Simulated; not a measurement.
# GaP: band edges against volume

How do the gap and the masses of GaP follow its volume? The cell was relaxed beforehand at this level; its volume lies 0.1 % over that of the starting entry.

Main program and level: unnamed code; DFT r2SCAN, spin-orbit coupling, plane waves, PAW; PAW set soft_1.

Report form: the programs' logs are mostly left out.

### Step 1. Set-up

Symmetry: F-43m, No. 216, cubic system. Conventional cell: a = 5.451 Å, b = 5.451 Å, c = 5.451 Å, α = 90.00°, β = 90.00°, γ = 90.00°. Nearest to Ga lie 4 P at 2.36 Å. Nearest to P lie 4 Ga at 2.36 Å. Farther neighbours are not listed.

### Step 2. Tighter thresholds

The runs that follow take small differences, which need a base closer to rest than an ordinary relaxation gives.

The input, input.yaml:

```yaml
crystal:
  lattice:
    - [0.0, 2.72525, 2.72525]
    - [2.72525, 0.0, 2.72525]
    - [2.72525, 2.72525, 0.0]
  atoms:
    - { symbol: Ga, position: [0.0, 0.0, 0.0] }
    - { symbol: P, position: [0.75, 0.75, 0.75] }
kpoints:
  mp_grid: { grid: [8, 8, 8] }
hamiltonian:
  xc: r2scan
  pseudopotentials: { kind: paw_fr, paw: { folder: soft_1 } }
scf:
  occupations: { method: fixed }
output:
  forces: true
  stress: true
  eigenvalues: true
magnetization:
  noncollinear: true
  spin_orbit: true
relax:
  adjacent_minimum: "off"
  f_tol: 0.001
  max_steps: 60
  cell: { stress_tol: 0.01 }
```

Launch:

```
$ dft run input.yaml --threads 4 --pin off --max-ram 9216MiB --backend cpu --events-out ev --progress --plain --runs-dir out
```

Run time: 40 s. Hardware: 4 threads of Intel Xeon at 2.50GHz (Skylake/Cascade Lake), shared host; peak memory 0.66 GiB.

Little changed from the start: no atom moved by 0.005 Å and no cell edge by 0.1 %.

This step gave:

```yaml
free_energy: -4547.7751 eV
pressure: 5.39e-5 GPa
energy_per_atom: -2273.8875 eV
volume_per_atom: 20.25 Å³/atom
vbm_k: 0, 0, 0
cbm_k: 0, 0.375, 0.375
gap_on_the_ground_state_mesh: 1.870 eV
direct_gap_on_the_ground_state_mesh: 2.336 eV
```

### Step 3. Cell, V/V0 = 1

A self-consistent run at this geometry gives its density, potential and energy.

The unstrained member of the series.

input.yaml, the sections that differ from step 2:

```yaml
crystal:
  lattice:
    - [0.0, 2.7257486371, 2.7257486371]
    - [2.7257486371, 0.0, 2.7257486371]
    - [2.7257486371, 2.7257486371, 0.0]
  atoms:
    - { symbol: Ga, position: [0.0, 0.0, 0.0] }
    - { symbol: P, position: [0.75, 0.75, 0.75] }
scf:
  occupations: { method: gaussian, width: 0.02 }
# kpoints, hamiltonian, output, magnetization: as in step 2
# relax: removed
```

The job ended after 9.7 s (4 threads; peak memory 0.64 GiB; 31 s of CPU time).

The pressure is 0.00 GPa.

The run ends at a pressure of 0.00 GPa.

### Step 4. Band edges, V/V0 = 1

The curvature is taken from levels at small steps around each extremum, in 13 directions and at two step lengths.

input.yaml, the sections that differ from step 3:

```yaml
scf:
  occupations: { method: gaussian, width: 0.01 }
  n_extra_bands: 16
output:
  eigenvalues: true
  eigenstates:
    kpoints:
      - [0.0, 0.426507558, 0.426507558]
      - [0.0, 0.429978088, 0.429978088]
      - [0.003470531, 0.426507558, 0.429978088]
      - [0.003470531, 0.429978088, 0.426507558]
      - [0.002454036, 0.428961593, 0.431415629]
      - [-0.002454036, 0.428961593, 0.426507558]
      - [0.002454036, 0.431415629, 0.428961593]
      - [-0.002454036, 0.426507558, 0.428961593]
      [... 204 more points cut here ...]
checkpoint:
  read: start.run
  write: ck
  compress: false
  write_wavefunctions: false
  write_every: 100000
# crystal, kpoints, hamiltonian, magnetization: as in step 3
```

Run time: 42 s. Hardware: 4 threads; peak memory 0.73 GiB; 2.5 min of CPU time.

Principal masses from central differences at 0.008 and 0.03 1/Å; none where several bands meet, where no mass tensor could be fitted or where the gap at the point is too small for a parabola. Band extrema:

```tsv
band	point	k1	k2	k3	valleys in the zone	degeneracy	E - E_VBM (eV)	direct gap there (eV)	m1 (m_e)	m2 (m_e)	m3 (m_e)	DOS mass of one valley (m_e)	conductivity mass (m_e)	non-parabolicity (1/eV)
conduction	Γ-X 0.85	0	0.4265	0.4265	6	2	1.819	4.541	0.226	0.226	1.03	0.375	0.305	-
conduction	L	0	0	-0.5	4	2	2.017	3.181	0.139	0.139	1.7	0.321	0.201	-
conduction	Γ	0	0	0	1	2	2.336	2.336	0.132	0.132	0.132	0.132	0.132	-
valence	Γ	0	0	0	1	4	0	2.336	-	-	-	-	-	-
```

The gap is 1.819 eV.

### Step 5. Cell, V/V0 = 0.98

The volume is imposed; shape and ions relax where symmetry leaves them free.

The cell differs from the one that the last finished run ended in (a 3.855 → 3.829 Å, b 3.855 → 3.829 Å, c 3.855 → 3.829 Å).

input.yaml, the sections that differ from step 4:

```yaml
crystal:
  lattice:
    - [0.0, 2.7074544708, 2.7074544708]
    - [2.7074544708, 0.0, 2.7074544708]
    - [2.7074544708, 2.7074544708, 0.0]
  atoms:
    - { symbol: Ga, position: [0.0, 0.0, 0.0] }
    - { symbol: P, position: [0.75, 0.75, 0.75] }
scf:
  occupations: { method: gaussian, width: 0.02 }
output:
  forces: true
  stress: true
  eigenvalues: true
# kpoints, hamiltonian, magnetization: as in step 4
# checkpoint: removed
```

Run time: 12 s. Hardware: 4 threads; peak memory 0.62 GiB; 33 s of CPU time.

The pressure is 1.86 GPa.

The run ends at a pressure of 1.86 GPa.

### Step 6. Band edges, V/V0 = 0.98

input.yaml, the sections that differ from step 5:

```yaml
scf:
  occupations: { method: gaussian, width: 0.01 }
  n_extra_bands: 16
output:
  eigenvalues: true
  eigenstates:
    kpoints:
      - [0.0, 0.428013604, 0.428013604]
      - [0.0, 0.431460842, 0.431460842]
      - [0.003447238, 0.428013604, 0.431460842]
      - [0.003447238, 0.431460842, 0.428013604]
      - [0.002437565, 0.430451169, 0.432888735]
      - [-0.002437565, 0.430451169, 0.428013604]
      - [0.002437565, 0.432888735, 0.430451169]
      - [-0.002437565, 0.428013604, 0.430451169]
      [... 204 more points cut here ...]
checkpoint:
  read: start.run
  write: ck
  compress: false
  write_wavefunctions: false
  write_every: 100000
# crystal, kpoints, hamiltonian, magnetization: as in step 5
```

Elapsed: 39 s, on 4 threads; peak memory 0.72 GiB; 2.4 min of CPU time.

Principal masses from central differences at 0.008 and 0.03 1/Å; none where several bands meet, where no mass tensor could be fitted or where the gap at the point is too small for a parabola. Band extrema:

```tsv
band	point	k1	k2	k3	valleys in the zone	degeneracy	E - E_VBM (eV)	direct gap there (eV)	m1 (m_e)	m2 (m_e)	m3 (m_e)	DOS mass of one valley (m_e)	conductivity mass (m_e)	non-parabolicity (1/eV)
conduction	Γ-X 0.86	0	0.428	0.428	6	2	1.784	4.582	0.224	0.224	1.06	0.377	0.304	-
conduction	L	0	0.5	0	4	2	2.083	3.278	0.141	0.141	1.78	0.328	0.203	-
conduction	Γ	0	0	0	1	2	2.515	2.515	0.14	0.14	0.14	0.14	0.14	-
valence	Γ	0	0	0	1	4	0	2.515	-	-	-	-	-	-
```

The gap is 1.784 eV, -35 meV against the first member of the series.

### Step 7. Cell, V/V0 = 1.02

The cell differs from the one that the last finished run ended in (a 3.829 → 3.880 Å, b 3.829 → 3.880 Å, c 3.829 → 3.880 Å).

input.yaml, the sections that differ from step 6:

```yaml
crystal:
  lattice:
    - [0.0, 2.7438004786, 2.7438004786]
    - [2.7438004786, 0.0, 2.7438004786]
    - [2.7438004786, 2.7438004786, 0.0]
  atoms:
    - { symbol: Ga, position: [0.0, 0.0, 0.0] }
    - { symbol: P, position: [0.75, 0.75, 0.75] }
scf:
  occupations: { method: gaussian, width: 0.02 }
output:
  forces: true
  stress: true
  eigenvalues: true
# kpoints, hamiltonian, magnetization: as in step 6
# checkpoint: removed
```

It took 9.9 s on 4 threads; peak memory 0.64 GiB; 29 s of CPU time.

The pressure is -1.67 GPa.

The run ends at a pressure of -1.67 GPa.

### Step 8. Band edges, V/V0 = 1.02

input.yaml, the sections that differ from step 7:

```yaml
scf:
  occupations: { method: gaussian, width: 0.01 }
  n_extra_bands: 16
output:
  eigenvalues: true
  eigenstates:
    kpoints:
      - [0.0, 0.424797257, 0.424797257]
      - [0.0, 0.428290772, 0.428290772]
      - [0.003493515, 0.424797257, 0.428290772]
      - [0.003493515, 0.428290772, 0.424797257]
      - [0.002470288, 0.427267546, 0.429737834]
      - [-0.002470288, 0.427267546, 0.424797257]
      - [0.002470288, 0.429737834, 0.427267546]
      - [-0.002470288, 0.424797257, 0.427267546]
      [... 204 more points cut here ...]
checkpoint:
  read: start.run
  write: ck
  compress: false
  write_wavefunctions: false
  write_every: 100000
# crystal, kpoints, hamiltonian, magnetization: as in step 7
```

Run time: 39 s. Hardware: 4 threads; peak memory 0.74 GiB.

Principal masses from central differences at 0.008 and 0.03 1/Å; none where several bands meet, where no mass tensor could be fitted or where the gap at the point is too small for a parabola. Band extrema:

```tsv
band	point	k1	k2	k3	valleys in the zone	degeneracy	E - E_VBM (eV)	direct gap there (eV)	m1 (m_e)	m2 (m_e)	m3 (m_e)	DOS mass of one valley (m_e)	conductivity mass (m_e)	non-parabolicity (1/eV)
conduction	Γ-X 0.85	0	0.4248	0.4248	6	2	1.851	4.5	0.227	0.227	1	0.373	0.306	-
conduction	L	0	0.5	0	4	2	1.952	3.087	0.139	0.139	1.75	0.323	0.2	-
conduction	Γ	0	0	0	1	2	2.162	2.162	0.124	0.124	0.124	0.124	0.124	-
valence	Γ	0	0	0	1	4	0	2.162	-	-	-	-	-	-
```

The gap is 1.851 eV, +32 meV against the first member of the series.

### Step 9. Cell, V/V0 = 0.96

The cell differs from the one that the last finished run ended in (a 3.880 → 3.803 Å, b 3.880 → 3.803 Å, c 3.880 → 3.803 Å).

input.yaml, the sections that differ from step 8:

```yaml
crystal:
  lattice:
    - [0.0, 2.6889096801, 2.6889096801]
    - [2.6889096801, 0.0, 2.6889096801]
    - [2.6889096801, 2.6889096801, 0.0]
  atoms:
    - { symbol: Ga, position: [0.0, 0.0, 0.0] }
    - { symbol: P, position: [0.75, 0.75, 0.75] }
scf:
  occupations: { method: gaussian, width: 0.02 }
output:
  forces: true
  stress: true
  eigenvalues: true
# kpoints, hamiltonian, magnetization: as in step 8
# checkpoint: removed
```

Run time: 9.8 s. Hardware: 4 threads; peak memory 0.62 GiB; 30 s of CPU time.

The pressure is 3.92 GPa.

The run ends at a pressure of 3.92 GPa.

### Step 10. Band edges, V/V0 = 0.96

input.yaml, the sections that differ from step 9:

```yaml
scf:
  occupations: { method: gaussian, width: 0.01 }
  n_extra_bands: 16
output:
  eigenvalues: true
  eigenstates:
    kpoints:
      - [0.0, 0.428631456, 0.428631456]
      - [0.0, 0.432055082, 0.432055082]
      - [0.003423626, 0.428631456, 0.432055082]
      - [0.003423626, 0.432055082, 0.428631456]
      - [0.002420869, 0.431052325, 0.433473194]
      - [-0.002420869, 0.431052325, 0.428631456]
      - [0.002420869, 0.433473194, 0.431052325]
      - [-0.002420869, 0.428631456, 0.431052325]
      [... 204 more points cut here ...]
checkpoint:
  read: start.run
  write: ck
  compress: false
  write_wavefunctions: false
  write_every: 100000
# crystal, kpoints, hamiltonian, magnetization: as in step 9
```

The job ended after 37 s (4 threads; peak memory 0.72 GiB).

Principal masses from central differences at 0.008 and 0.03 1/Å; none where several bands meet, where no mass tensor could be fitted or where the gap at the point is too small for a parabola. Band extrema:

```tsv
band	point	k1	k2	k3	valleys in the zone	degeneracy	E - E_VBM (eV)	direct gap there (eV)	m1 (m_e)	m2 (m_e)	m3 (m_e)	DOS mass of one valley (m_e)	conductivity mass (m_e)	non-parabolicity (1/eV)
conduction	Γ-X 0.86	0	0.4286	0.4286	6	2	1.746	4.621	0.223	0.223	1.1	0.379	0.303	-
conduction	L	0	0.5	0	4	2	2.15	3.378	0.142	0.142	1.79	0.331	0.205	-
conduction	Γ	0	0	0	1	2	2.7	2.7	0.148	0.148	0.148	0.148	0.148	-
valence	Γ	0	0	0	1	4	0	2.7	-	-	-	-	-	-
```

The gap is 1.746 eV, -73 meV against the first member of the series.

### Step 11. Cell, V/V0 = 1.04

The cell differs from the one that the last finished run ended in (a 3.803 → 3.906 Å, b 3.803 → 3.906 Å, c 3.803 → 3.906 Å).

input.yaml, the sections that differ from step 10:

```yaml
crystal:
  lattice:
    - [0.0, 2.7616178641, 2.7616178641]
    - [2.7616178641, 0.0, 2.7616178641]
    - [2.7616178641, 2.7616178641, 0.0]
  atoms:
    - { symbol: Ga, position: [0.0, 0.0, 0.0] }
    - { symbol: P, position: [0.75, 0.75, 0.75] }
scf:
  occupations: { method: gaussian, width: 0.02 }
output:
  forces: true
  stress: true
  eigenvalues: true
# kpoints, hamiltonian, magnetization: as in step 10
# checkpoint: removed
```

Elapsed: 13 s, on 4 threads; peak memory 0.64 GiB; 32 s of CPU time.

The pressure is -3.16 GPa.

The run ends at a pressure of -3.16 GPa.

### Step 12. Band edges, V/V0 = 1.04

input.yaml, the sections that differ from step 11:

```yaml
scf:
  occupations: { method: gaussian, width: 0.01 }
  n_extra_bands: 16
output:
  eigenvalues: true
  eigenstates:
    kpoints:
      - [0.0, 0.422381189, 0.422381189]
      - [0.0, 0.42589739, 0.42589739]
      - [0.003516201, 0.422381189, 0.42589739]
      - [0.003516201, 0.42589739, 0.422381189]
      - [0.00248633, 0.424867519, 0.427353848]
      - [-0.00248633, 0.424867519, 0.422381189]
      - [0.00248633, 0.427353848, 0.424867519]
      - [-0.00248633, 0.422381189, 0.424867519]
      [... 204 more points cut here ...]
checkpoint:
  read: start.run
  write: ck
  compress: false
  write_wavefunctions: false
  write_every: 100000
# crystal, kpoints, hamiltonian, magnetization: as in step 11
```

The job ended after 39 s (4 threads; peak memory 0.75 GiB; 2.4 min of CPU time).

Principal masses from central differences at 0.008 and 0.03 1/Å; none where several bands meet, where no mass tensor could be fitted or where the gap at the point is too small for a parabola. Band extrema:

```tsv
band	point	k1	k2	k3	valleys in the zone	degeneracy	E - E_VBM (eV)	direct gap there (eV)	m1 (m_e)	m2 (m_e)	m3 (m_e)	DOS mass of one valley (m_e)	conductivity mass (m_e)	non-parabolicity (1/eV)
conduction	Γ-X 0.84	0	0.4224	0.4224	6	2	1.88	4.457	0.227	0.227	0.975	0.369	0.305	-
conduction	L	0	0.5	0	4	2	1.889	2.995	0.138	0.138	1.75	0.321	0.199	-
conduction	Γ	0	0	0	1	2	1.992	1.992	0.116	0.116	0.116	0.116	0.116	0.74
valence	Γ	0	0	0	1	4	0	1.992	-	-	-	-	-	-
```

The gap is 1.880 eV, +61 meV against the first member of the series.

### Step 13. Cell, V/V0 = 0.94

The cell differs from the one that the last finished run ended in (a 3.906 → 3.776 Å, b 3.906 → 3.776 Å, c 3.906 → 3.776 Å).

input.yaml, the sections that differ from step 12:

```yaml
crystal:
  lattice:
    - [0.0, 2.6701055007, 2.6701055007]
    - [2.6701055007, 0.0, 2.6701055007]
    - [2.6701055007, 2.6701055007, 0.0]
  atoms:
    - { symbol: Ga, position: [0.0, 0.0, 0.0] }
    - { symbol: P, position: [0.75, 0.75, 0.75] }
scf:
  occupations: { method: gaussian, width: 0.02 }
output:
  forces: true
  stress: true
  eigenvalues: true
# kpoints, hamiltonian, magnetization: as in step 12
# checkpoint: removed
```

Wall time 9.3 s (4 threads); peak memory 0.62 GiB.

The pressure is 6.22 GPa.

The run ends at a pressure of 6.22 GPa.

### Step 14. Band edges, V/V0 = 0.94

input.yaml, the sections that differ from step 13:

```yaml
scf:
  occupations: { method: gaussian, width: 0.01 }
  n_extra_bands: 16
output:
  eigenvalues: true
  eigenstates:
    kpoints:
      - [0.0, 0.430492309, 0.430492309]
      - [0.0, 0.433891992, 0.433891992]
      - [0.003399684, 0.430492309, 0.433891992]
      - [0.003399684, 0.433891992, 0.430492309]
      - [0.00240394, 0.432896248, 0.435300188]
      - [-0.00240394, 0.432896248, 0.430492309]
      - [0.00240394, 0.435300188, 0.432896248]
      - [-0.00240394, 0.430492309, 0.432896248]
      [... 204 more points cut here ...]
checkpoint:
  read: start.run
  write: ck
  compress: false
  write_wavefunctions: false
  write_every: 100000
# crystal, kpoints, hamiltonian, magnetization: as in step 13
```

It took 35 s on 4 threads; peak memory 0.71 GiB.

Principal masses from central differences at 0.008 and 0.03 1/Å; none where several bands meet, where no mass tensor could be fitted or where the gap at the point is too small for a parabola. Band extrema:

```tsv
band	point	k1	k2	k3	valleys in the zone	degeneracy	E - E_VBM (eV)	direct gap there (eV)	m1 (m_e)	m2 (m_e)	m3 (m_e)	DOS mass of one valley (m_e)	conductivity mass (m_e)	non-parabolicity (1/eV)
conduction	Γ-X 0.86	0	0.4305	0.4305	6	2	1.704	4.664	0.221	0.221	1.14	0.382	0.302	-
conduction	L	0	0.5	0	4	2	2.219	3.481	0.143	0.143	1.8	0.333	0.207	-
conduction	Γ	0	0	0	1	2	2.889	2.889	0.156	0.156	0.156	0.156	0.156	-
valence	Γ	0	0	0	1	4	0	2.889	-	-	-	-	-	-
```

The gap is 1.704 eV, -115 meV against the first member of the series.

### Step 15. Cell, V/V0 = 1.06

The cell differs from the one that the last finished run ended in (a 3.776 → 3.930 Å, b 3.776 → 3.930 Å, c 3.776 → 3.930 Å).

input.yaml, the sections that differ from step 14:

```yaml
crystal:
  lattice:
    - [0.0, 2.7792082611, 2.7792082611]
    - [2.7792082611, 0.0, 2.7792082611]
    - [2.7792082611, 2.7792082611, 0.0]
  atoms:
    - { symbol: Ga, position: [0.0, 0.0, 0.0] }
    - { symbol: P, position: [0.75, 0.75, 0.75] }
scf:
  occupations: { method: gaussian, width: 0.02 }
output:
  forces: true
  stress: true
  eigenvalues: true
# kpoints, hamiltonian, magnetization: as in step 14
# checkpoint: removed
```

The job ended after 8.7 s (4 threads; peak memory 0.65 GiB).

The pressure is -4.50 GPa.

The run ends at a pressure of -4.50 GPa.

### Step 16. Band edges, V/V0 = 1.06

input.yaml, the sections that differ from step 15:

```yaml
scf:
  occupations: { method: gaussian, width: 0.01 }
  n_extra_bands: 16
output:
  eigenvalues: true
  eigenstates:
    kpoints:
      - [0.0, 0.421144753, 0.421144753]
      - [0.0, 0.424683351, 0.424683351]
      - [0.003538598, 0.421144753, 0.424683351]
      - [0.003538598, 0.424683351, 0.421144753]
      - [0.002502167, 0.423646919, 0.426149086]
      - [-0.002502167, 0.423646919, 0.421144753]
      - [0.002502167, 0.426149086, 0.423646919]
      - [-0.002502167, 0.421144753, 0.423646919]
      [... 204 more points cut here ...]
checkpoint:
  read: start.run
  write: ck
  compress: false
  write_wavefunctions: false
  write_every: 100000
# crystal, kpoints, hamiltonian, magnetization: as in step 15
```

The job ended after 35 s (4 threads; peak memory 0.76 GiB; 2.2 min of CPU time).

Principal masses from central differences at 0.008 and 0.03 1/Å; none where several bands meet, where no mass tensor could be fitted or where the gap at the point is too small for a parabola. Band extrema:

```tsv
band	point	k1	k2	k3	valleys in the zone	degeneracy	E - E_VBM (eV)	direct gap there (eV)	m1 (m_e)	m2 (m_e)	m3 (m_e)	DOS mass of one valley (m_e)	conductivity mass (m_e)	non-parabolicity (1/eV)
conduction	Γ-X 0.84	0	0.4211	0.4211	6	2	1.907	4.418	0.23	0.23	0.962	0.371	0.308	-
conduction	L	0	0.5	0	4	2	1.826	2.905	0.137	0.137	1.79	0.323	0.198	-
conduction	Γ	0	0	0	1	2	1.828	1.828	0.108	0.108	0.108	0.108	0.108	0.76
valence	Γ	0	0	0	1	4	0	1.828	-	-	-	-	-	-
```

The gap is 1.826 eV, +7 meV against the first member of the series.

(Part 1 of 2 ends here.)

[Launcher and loader lines and one remark on files are left out of these logs.]

[Logs are printed without paths, hosts, clocks, repeated set-up lines and the standing remarks that a program may print on its own settings, such as how far it seeks lower states.]

[Hosts, paths, dates, database ids (printed as entryN), source tags and the programs' standing remarks are cut or masked in the printed files.]
